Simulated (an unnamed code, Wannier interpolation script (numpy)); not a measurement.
## MnIr: cost and accuracy of the Hall conductivities

Aim: repeat the whole chain for MnIr with tighter settings, and see what each step buys.

Method: PBE, plane waves, spinors with spin–orbit coupling; Wannier interpolation on the unnamed code's states.

## (1) The starting structure

The structure is trigonal, space group R-3m (No. 166). The conventional cell has a = 2.649 Å, b = 2.649 Å, c = 12.720 Å, α = 90.00°, β = 90.00°, γ = 120.00°. Nearest to Mn lie 6 Ir at 2.61 Å and 6 Mn at 2.65 Å. Ir has 6 Mn at 2.61 Å and 6 Ir at 2.65 Å nearest. Farther neighbours are not listed.

The cell is taken from the Materials Project. The cell comes from a database of computed structures and need not be a phase that has been made.

## (2) SCF on spinors, the unnamed code

Anomalous and spin Hall currents need spin–orbit coupling here, so the states are spinors from the start. The run fixes the density and the energy scale for the windows of the Wannier step. With the coupling on, the direction of the moments lowers the symmetry and decides which components may be finite. A path through the zone is solved too, as a test for the model.

Starting order: parallel moments, majority spin along (0.00, 0.00, 1.00).

The input, input.yaml:

```yaml
crystal:
  lattice:
    - [1.3245967099, 0.764756267, 4.2398614195]
    - [-1.3245967099, 0.764756267, 4.2398614195]
    - [0.0, -1.5295125341, 4.2398614195]
  atoms:
    - { symbol: Mn, position: [0.5, 0.5, 0.5], spin: 3.5, spin_axis: [0.0, 0.0, 1.0] }
    - { symbol: Ir, position: [0.0, 0.0, 0.0] }
kpoints:
  mp_grid: { grid: [7, 7, 7] }
  band_path:
    path:
      - [0.0, 0.0, 0.0]
      - [0.5, 0.5, 0.5]
      - [0.8116437351, 0.1883562649, 0.5]
      - [0.5, -0.1883562649, 0.1883562649]
      - [0.5, 0.0, 0.0]
      - [0.0, 0.0, 0.0]
    npoints: 15
scf:
  occupations: { method: fermi_dirac, width: 0.05 }
  n_extra_bands: 22
  max_iter: 120
hamiltonian:
  xc: pbe
  pseudopotentials: { kind: nc_fr }
magnetization:
  noncollinear: true
  spin_orbit: true
basis:
  ecutwfc: 910.0
output:
  write_bands: true
  eigenvalues: true
checkpoint:
  write: ck
```

Command:

```console
$ dft run input.yaml --threads 2 --pin off --max-ram 5120MiB --backend cpu --events-out ev --progress --plain --runs-dir out
```

Numbers of over 12 decimals in the logs are rounded to 6 here.

What it wrote:

```text
Warning: basis.ecutwfc = 910 eV is below the records' recommended 1306.14654 eV, and the density's cutoff is lower with it unless basis.ecutrho_ratio is high enough to keep the records' density cutoff: compare with a run at a higher cutoff
[...]
k-point 0: bands = [... 28 lower, 21.2271, 21.4214, 21.8795, 21.9314, 22.4304, 22.5589, 23.4212, 23.4736, ... 18 higher]
  k-point 1: bands = [... 28 lower, 21.0820, 21.2355, 21.5419, 21.6829, 22.0118, 22.0421, 23.2478, 23.4203, ... 18 higher]
  k-point 2: bands = [... 28 lower, 21.0784, 21.3573, 21.7697, 21.8683, 22.0955, 22.6300, 23.0058, 23.2499, ... 18 higher]
  k-point 43: bands = [... 28 lower, 20.8378, 21.2040, 21.5546, 21.7694, 21.9593, 22.3656, 22.6402, 22.8550, ... 18 higher]
[key lines of the parts left out:]
SCF converged after 25 iterations
Magnetization: |M| = 1.6053 μB,  M = (+0.0000, -0.0000, +1.6053) μB
Free energy (F): -6102.054272 eV
Fermi energy:    22.668329 eV
```

The job ended after 62 s (2 threads of Arm Neoverse V2, shared host; peak memory 0.53 GiB).

This step gave:

| Property | Result |
| --- | --- |
| Fermi energy | 22.67 eV |
| magnetization | 1.605 μB |

The run ends ferromagnetic, in the typed pattern.

The cutoff lies under the one recommended for these potentials, to save time; total energies need not be converged at it.

## (3) The Wannier set

The dense sums are done on a tight-binding model made from this coarse mesh. The frozen window covers the Fermi energy, where the model has to be best; the outer window reaches high to give the trial orbitals states to project on.

Trial orbitals: Mn 4s, Mn 4p, Mn 3d, Ir 6s, Ir 6p and Ir 5d (36 spinor functions). The windows are counted from the Fermi energy of the run before: outer to 45.3 eV above it, frozen to 2.0 eV.

input.yaml, the sections that differ from step 2:

```yaml
kpoints:
  mp_grid: { grid: [7, 7, 7] }
checkpoint:
  read: ck
  post_process_only: true
output:
  wannier:
    kmesh: [5, 5, 5]
    projections:
      - { species: Mn, l: s, shell: 4 }
      - { species: Mn, l: p, shell: 4 }
      - { species: Mn, l: d, shell: 3 }
      - { species: Ir, l: s, shell: 6 }
      - { species: Ir, l: p, shell: 6 }
      - { species: Ir, l: d, shell: 5 }
    seedname: w
    disentanglement:
      window: [12.37, 67.93]
      frozen_window: [12.37, 24.67]
      conv_tol: 1.0e-07
      mix: 0.5
    minimise: true
    conv_tol: 1.0e-05
    max_iter: 1500
    write_tb: true
    ahc: { kmesh: [20, 20, 20], sigma_tolerance_s_per_cm: 25.0 }
# crystal, scf, hamiltonian, magnetization, basis: as in step 2
```

What it wrote:

```text
[...]
Mn: the file doesn't list 4p, so it is added from the neutral free atom
Ir: the file doesn't list 6p, so it is added from the neutral free atom
[...]
Crystal: 2 atoms, lattice volume = 25.770 Å³
Basis set: ecut = 910 eV, 1635 PW (Γ), FFT grids on a1−a3, a2−a3, a3
Bands: 54, of which v1, the nominal top of the filled ones, is band 32 counted from 1 (31 counted from 0)
[...]
WARN: <dir> 3350 periodic images of 3308 elements of H(R) lie 4.88e-4 to 1.95e-3 Å beyond their element's nearest image, near the 9.77e-4 Å window within which an element is shared among its images; whether they share it moves the interpolated H(k) by 9.9e-2 eV (Frobenius norm, root mean square over the Brillouin zone); at the model's own mesh points H(k) does not change
[key lines of the parts left out:]
Magnetization: |M| = 1.6053 μB,  M = (+0.0000, -0.0000, +1.6053) μB
Free energy (F): -6102.054272 eV
Fermi energy:    22.668329 eV
```

Elapsed: 9.2 min, on 2 threads; peak memory 1.6 GiB.

This step gave:

```yaml
gauge_invariant_spread: 25.49 Å²
total_spread: 32.20 Å²
line_searches_of_the_spread: 77
subspace_iterations: 418
mean_miss_of_frozen_states_between_mesh_points: 0.005919 eV
```

The run warns that some states missed the solver's threshold; the test on the path below shows whether that reached the model.

## (4) Interpolation on dense meshes

Now the model is summed over the zone. Several meshes show the convergence; the finer ones use the symmetry of the state to skip equivalent points.

A script picks the subspace from the projections, lowers the spread by a short descent, and takes spin and orbital operators from the orthonormalised projections. Pairs of states closer than 0.02 eV are damped in the spin and orbital sums (the key broadening serves the optics alone). Meshes are rounded to multiples of the Wannier mesh, and the results are averaged over the point group, which imposes its zeros and equalities. The tops of the windows are set anew from the energies on the Wannier mesh. Vectors are given as (σ_yz, σ_zx, σ_xy). The axis is that of the majority spin, which the programs print as a positive magnetization (up less down electrons); the magnetic moment of electrons points against their spin, so papers that count along it give the other sign.

The input, berry.in:

```
seed = w
model = projections
fermi_energy = 22.66833
temperature = 300
threads = 2
electrons = 16
moments = 0.000 -0.000 1.515  0.000 0.000 0.006
meshes = 15 15 15  30 30 30  45 45 45
reduce_mesh = true
outer_window = 12.37 66.10
frozen_window = 12.37 24.67
subspace_iterations = 15
spread_steps = 150
start = atomic
broadening = 0.2
plane = -0.5 -0.5 -0.0  1 0 0  0 1 0
plane_points = 61
node_window = 0.2
node_mesh = 14
tight_binding_limit = true
bands_file = bands.tsv
path = 0 0 0  0.5 0.5 0.5  0.81164374 0.18835626 0.5  0.5 -0.18835626 0.18835626  0.5 -0 -0  0 0 0
check_window = 1.5
```

Command:

```console
$ python berry.py berry.in
```

What it wrote:

```text
Wannier interpolation of Berry-phase quantities

 bands 86, functions 36, k-points 125 (5 5 5), neighbours 8
 states in the outer window: 62 to 69; frozen: 19 to 24
 subspace: Omega_I = 26.1925 A^2 after 15 iterations; least singular value of the projections 5.54e-02; spread descent 64 steps; share on the trial orbitals 0.9893
 total spread 42.2878 A^2
   n      centre (A)                     spread (A^2)
   1    0.0001    0.0000    6.3598     1.4552
   2    0.0000    0.0001    6.3598     1.4760
   3    0.0000    0.0000    6.3598     1.8359
   4    0.0000    0.0000    6.3598     1.8868
   5   -0.0001    0.0000    6.3598     1.7052
   6    0.0001    0.0000    6.3598     1.7523
[...]
sums are averaged over 12 operations of the point group (6 with time reversal)
 Fermi level of the model for 16 electrons at 300 K: 22.6706 eV (+2 meV from the typed one)

 bands on the path within 1.5 eV of the Fermi level: miss against the run's own, r.m.s. 8.7 meV, largest 40 meV (1262 levels)
 model ready after 19 s

 anomalous Hall conductivity at the Fermi level (S/cm)
   mesh            T = 0: yz          zx          xy    |  T: yz          zx          xy       seconds   points summed
   15   15   15          0.0         0.0      -525.0  |         0.0         0.0      -398.8       4.3      3375
   30   30   30          0.0         0.0       283.3  |         0.0         0.0      -190.7       4.9      4000
   45   45   45          0.0         0.0      -336.2  |         0.0         0.0       -68.5      13.0     10625
 mesh 15 15 15: spin Hall z:xy x:yz y:zx     -29.3     487.6     109.6; orbital    5731.3    5721.5    6156.8; Nernst   0.000   0.000  -2.253
 mesh 30 30 30: spin Hall z:xy x:yz y:zx    -179.7     648.6      30.0; orbital    5805.1    5727.4    6193.9; Nernst   0.000   0.000   0.280
 mesh 45 45 45: spin Hall z:xy x:yz y:zx     -59.0     694.3     104.7; orbital    5857.4    5695.9    6166.6; Nernst   0.000   0.000   3.313
 without the off-diagonal position elements, mesh 30 30 30, at T:         0.0         0.0      -195.6
 largest part removed by the averaging on the shifted mesh 15 15 15 (noise of model and mesh): ahc 183, shc 234, ohc 178

 at the Fermi level, T = 300 K: states below 15.993, density of states 2.042 /eV a cell
 anomalous Nernst conductivity yz zx xy (A/(m K)):     0.000     0.000     3.313
 plasma energies xx yy zz (eV):    7.108    7.108    5.674
 spin moment of the model (muB):    0.000    0.000    1.550
 orbital moment about the atoms (muB):   0.0000   0.0000   0.0464
 spin Hall conductivity ((hbar/e) S/cm); rows current, columns field
   x      -413.4        0.0        0.0
             0.0      413.4      694.3
             0.0     -104.7        0.0
   y         0.0      413.4     -694.3
           413.4        0.0        0.0
           104.7        0.0        0.0
   z         0.0      -59.0        0.0
            59.0        0.0        0.0
             0.0        0.0        0.0
 orbital (atom-centred) Hall conductivity ((hbar/e) S/cm); rows current, columns field
   x       329.4        0.0        0.0
             0.0     -329.4     5695.9
             0.0    -6166.6        0.0
   y         0.0     -329.4    -5695.9
          -329.4        0.0        0.0
          6166.6        0.0        0.0
   z         0.0     5857.4        0.0
         -5857.4        0.0        0.0
             0.0        0.0        0.0
[...]
curvature map on 61 x 61 points: largest |Omega| x y z (A^2)      100.4      355.9      645.5

 touching points of neighbouring bands within 0.2 eV: 40 found (9 s; the search isn't exhaustive)
    k (fractional)              lower band  E-EF (eV)  Chern number
  -0.4548  -0.4548   0.1898       14      -0.054 line or unresolved
   0.1897  -0.4549  -0.4547       14      -0.053 line or unresolved
  -0.4549   0.1897  -0.4547       14      -0.053 line or unresolved
   0.4549  -0.1897   0.4547       14      -0.053 line or unresolved
  -0.1897   0.4549   0.4547       14      -0.053 line or unresolved
   0.4548   0.4548  -0.1898       14      -0.054 line or unresolved
   0.4813   0.4813   0.4813       20      -0.102       -1
  -0.4813  -0.4813  -0.4813       20      -0.102       +1
   0.4267  -0.4802  -0.4055       19       0.193 line or unresolved
  -0.4802   0.4267  -0.4055       19       0.193 line or unresolved
  -0.4800  -0.4054   0.4266       19       0.194 line or unresolved
  -0.4054  -0.4800   0.4266       19       0.194 line or unresolved
  -0.4056   0.4265  -0.4804       19       0.194 line or unresolved
   0.4265  -0.4056  -0.4804       19       0.194 line or unresolved
   0.2688  -0.4344   0.2319       17      -0.186       +1
  -0.4344   0.2688   0.2319       17      -0.186       +1
  -0.4346   0.2321   0.2686       17      -0.187       +1
   0.2321  -0.4346   0.2686       17      -0.187       +1
   0.2316   0.2686  -0.4350       17      -0.187       +1
   0.2686   0.2316  -0.4350       17      -0.187       +1
  -0.2316  -0.2686   0.4350       17      -0.187       -1
  -0.2686  -0.2316   0.4350       17      -0.187       -1
   0.4346  -0.2321  -0.2686       17      -0.187       -1
  -0.2321   0.4346  -0.2686       17      -0.187       -1
  -0.2688   0.4344  -0.2319       17      -0.186       -1
   0.4344  -0.2688  -0.2319       17      -0.186       -1
   0.1629  -0.4988   0.1639       16      -0.144 line or unresolved
  -0.4988   0.1629   0.1639       16      -0.144 line or unresolved
   0.1663   0.1663  -0.4964       16      -0.145 line or unresolved
  -0.4917  -0.1450  -0.1566       16      -0.114 line or unresolved
  -0.1450  -0.4917  -0.1566       16      -0.114 line or unresolved
  -0.1450  -0.1578  -0.4923       16      -0.110 line or unresolved
   0.2413   0.3103  -0.3927       16      -0.032       +1
   0.3103   0.2413  -0.3927       16      -0.032       +1
  -0.3933   0.3103   0.2407       16      -0.032 line or unresolved
   0.3103  -0.3933   0.2407       16      -0.032 line or unresolved
   0.2419  -0.3923   0.3104       16      -0.033 line or unresolved
  -0.3923   0.2419   0.3104       16      -0.033 line or unresolved
   0.4250  -0.1810   0.4250       13       0.121       +1
  -0.1810   0.4250   0.4250       13       0.121       +1

 done after 60 s
```

The job ended after 60 s (2 threads; peak memory 0.6 GiB; 87 s of CPU time).

The model follows the run's bands within 1.5 eV of the Fermi energy to 8.7 meV r.m.s. and 40 meV at worst, inside the 50 and 400 meV that were set as limits.

On the meshes from coarse to fine the Hall conductivity along the spin axis at 300 K reads -399, -191 and -68 S/cm. The last step changes it by about 179 %, so the sum is not converged.

On the meshes from coarse to fine the spin Hall component z:xy at 300 K reads -29, -180 and -59 (hbar/e) S/cm. The last step changes it by about 205 %, so the sum is not converged.

T = 300 K, mesh [45, 45, 45]. The anomalous Hall conductivity, xy by shift of the Fermi energy, zero at the neutral filling:

```csv
shift of the Fermi energy (eV),"anomalous Hall conductivity, xy (S/cm)"
-1.50,140
-1.40,-864
-1.30,-417
-1.20,-584
-1.10,-399
-1.00,78.5
-0.90,654
-0.80,1310
-0.65,1018
-0.55,524
-0.45,88.9
-0.35,80
-0.25,26.1
-0.15,-382
-0.05,169
0.00,-68.5
0.05,-206
0.15,-56.7
0.25,170
0.35,-229
0.45,-1390
0.55,-691
0.65,-519
0.80,-725
0.90,-729
1.00,-827
1.10,-870
1.20,-633
1.30,-355
1.40,-383
1.50,-843
```

T = 300 K, mesh [45, 45, 45]. Table of spin Hall conductivity, z:xy by shift of the Fermi energy, zero at the neutral filling:

shift of the Fermi energy (eV), spin Hall conductivity, z:xy ((hbar/e) S/cm) and a bar from the least value:
```
    -1.50        -91 #
    -1.40       -125 
    -1.30         97 #####
    -1.20        275 #########
    -1.10        175 #######
    -1.00        -22 ##
    -0.90         -3 ###
    -0.80        132 ######
    -0.65        226 ########
    -0.55         20 ###
    -0.45        -91 #
    -0.35       -105 
    -0.25        -25 ##
    -0.15        151 ######
    -0.05        -61 #
     0.00        -59 #
     0.05         49 ####
     0.15        378 ###########
     0.25        726 ###################
     0.35        628 #################
     0.45        856 ######################
     0.55       1220 ##############################
     0.65       1001 #########################
     0.80        933 ########################
     0.90       1036 ##########################
     1.00       1162 #############################
     1.10       1108 ############################
     1.20       1120 ############################
     1.30        996 #########################
     1.40        983 #########################
     1.50        975 #########################
```

## (5) SCF on spinors, the unnamed code

The chain is run anew with the cutoff, the self-consistent mesh, the Wannier mesh and the top of the frozen window raised together, so their effects aren't told apart.

Starting order: parallel moments, majority spin along (0.00, 0.00, 1.00).

input.yaml, the sections that differ from step 3:

```yaml
kpoints:
  mp_grid: { grid: [9, 9, 9] }
  band_path:
    path:
      - [0.0, 0.0, 0.0]
      - [0.5, 0.5, 0.5]
      - [0.8116437351, 0.1883562649, 0.5]
      - [0.5, -0.1883562649, 0.1883562649]
      - [0.5, 0.0, 0.0]
      - [0.0, 0.0, 0.0]
    npoints: 15
basis:
  ecutwfc: 1040.0
output:
  write_bands: true
  eigenvalues: true
checkpoint:
  write: ck
# crystal, scf, hamiltonian, magnetization: as in step 3
```

Command:

```console
$ dft run input.yaml --threads 2 --pin off --max-ram 5120MiB --backend cpu --events-out ev --progress --plain --runs-dir out
```

What it wrote:

```text
[...]
Crystal: 2 atoms, lattice volume = 25.770 Å³
Basis set: ecut = 1040 eV, 1949 PW (Γ), FFT grids on a1−a3, a2−a3, a3
Bands: 54, of which v1, the nominal top of the filled ones, is band 32 counted from 1 (31 counted from 0)
Symmetry: 6 space group operations + 6 with time reversal
[...]
k-points: 85 of 729 (time reversal used)
[...]
k-point 0: bands = [... 28 lower, 21.2174, 21.3998, 21.9083, 21.9600, 22.4340, 22.5549, 23.4140, 23.4595, ... 18 higher]
  k-point 1: bands = [... 28 lower, 21.1766, 21.3567, 21.5171, 21.7660, 22.0000, 22.1399, 23.3197, 23.4879, ... 18 higher]
  k-point 2: bands = [... 28 lower, 21.0000, 21.2520, 21.4025, 21.6015, 22.0271, 22.2696, 23.0135, 23.1695, ... 18 higher]
  k-point 84: bands = [... 28 lower, 20.9609, 21.2379, 21.5935, 21.8209, 21.9519, 22.4197, 22.5492, 22.7327, ... 18 higher]
[key lines of the parts left out:]
SCF converged after 27 iterations
Magnetization: |M| = 1.4891 μB,  M = (-0.0000, -0.0000, +1.4891) μB
Free energy (F): -6102.499882 eV
Fermi energy:    22.625568 eV
```

It took 1.8 min on 2 threads; peak memory 0.77 GiB; 3.6 min of CPU time.

This step gave:

| Property | Result |
| --- | --- |
| Fermi energy | 22.63 eV |
| magnetization | 1.489 μB |

The run ends ferromagnetic, in the typed pattern.

Against the run before, the free energy moves by -223 meV an atom.

## (6) Overlaps and projections

The Wannier step is made anew for this run.

Trial orbitals: Mn 4s, Mn 4p, Mn 3d, Ir 6s, Ir 6p and Ir 5d (36 spinor functions). The windows are counted from the Fermi energy of the run before: outer to 45.3 eV above it, frozen to 3.0 eV.

input.yaml, the sections that differ from step 5:

```yaml
kpoints:
  mp_grid: { grid: [9, 9, 9] }
checkpoint:
  read: ck
  post_process_only: true
output:
  wannier:
    kmesh: [6, 6, 6]
    projections:
      - { species: Mn, l: s, shell: 4 }
      - { species: Mn, l: p, shell: 4 }
      - { species: Mn, l: d, shell: 3 }
      - { species: Ir, l: s, shell: 6 }
      - { species: Ir, l: p, shell: 6 }
      - { species: Ir, l: d, shell: 5 }
    seedname: w
    disentanglement:
      window: [12.37, 67.89]
      frozen_window: [12.37, 25.63]
      conv_tol: 1.0e-07
      mix: 0.5
    minimise: true
    conv_tol: 1.0e-05
    max_iter: 1500
    write_tb: true
    ahc: { kmesh: [24, 24, 24], sigma_tolerance_s_per_cm: 10.0 }
# crystal, scf, hamiltonian, magnetization, basis: as in step 5
```

What it wrote:

```text
[...]
Mn: the file doesn't list 4p, so it is added from the neutral free atom
Ir: the file doesn't list 6p, so it is added from the neutral free atom
[...]
Crystal: 2 atoms, lattice volume = 25.770 Å³
Basis set: ecut = 1040 eV, 1949 PW (Γ), FFT grids on a1−a3, a2−a3, a3
Bands: 54, of which v1, the nominal top of the filled ones, is band 32 counted from 1 (31 counted from 0)
[...]
k-point 0: bands = [... 28 lower, 21.2174, 21.3998, 21.9083, 21.9600, 22.4340, 22.5549, 23.4140, 23.4595, ... 18 higher]
  k-point 1: bands = [... 28 lower, 21.1766, 21.3567, 21.5171, 21.7660, 22.0000, 22.1399, 23.3197, 23.4879, ... 18 higher]
  k-point 2: bands = [... 28 lower, 21.0000, 21.2520, 21.4025, 21.6015, 22.0271, 22.2696, 23.0135, 23.1695, ... 18 higher]
  k-point 84: bands = [... 28 lower, 20.9609, 21.2379, 21.5935, 21.8209, 21.9519, 22.4197, 22.5492, 22.7327, ... 18 higher]
[...]
[key lines of the parts left out:]
Magnetization: |M| = 1.4891 μB,  M = (-0.0000, -0.0000, +1.4891) μB
Free energy (F): -6102.499882 eV
Fermi energy:    22.625568 eV
```

Run time: 19 min. Hardware: 2 threads; peak memory 2.9 GiB; 38 min of CPU time.

Read from the output:

- gauge-invariant spread: 26.18 Å²
- total spread: 32.88 Å²
- line searches of the spread: 50
- subspace iterations: 421
- mean miss of frozen states between mesh points: 0.003651 eV

The run warns that some states missed the solver's threshold; the test on the path below shows whether that reached the model.

(Continued in part 2 of 2.)

[Logs and program files are shortened in this print: banners, set-up blocks, solver, clock and traceback lines can be left out without a mark of their own.]

[Logs are printed without paths, hosts, clocks, repeated set-up lines and the standing remarks that a program may print on its own settings, such as how far it seeks lower states.]

[Hosts, paths, dates, database ids (printed as entryN), source tags and the programs' standing remarks are cut or masked in the printed files.]

[Where a cell is said to come from a database of computed structures, the database is the Materials Project.]

[Lattice constants of own cells that a recipe calls measured were typed without a cited source.]
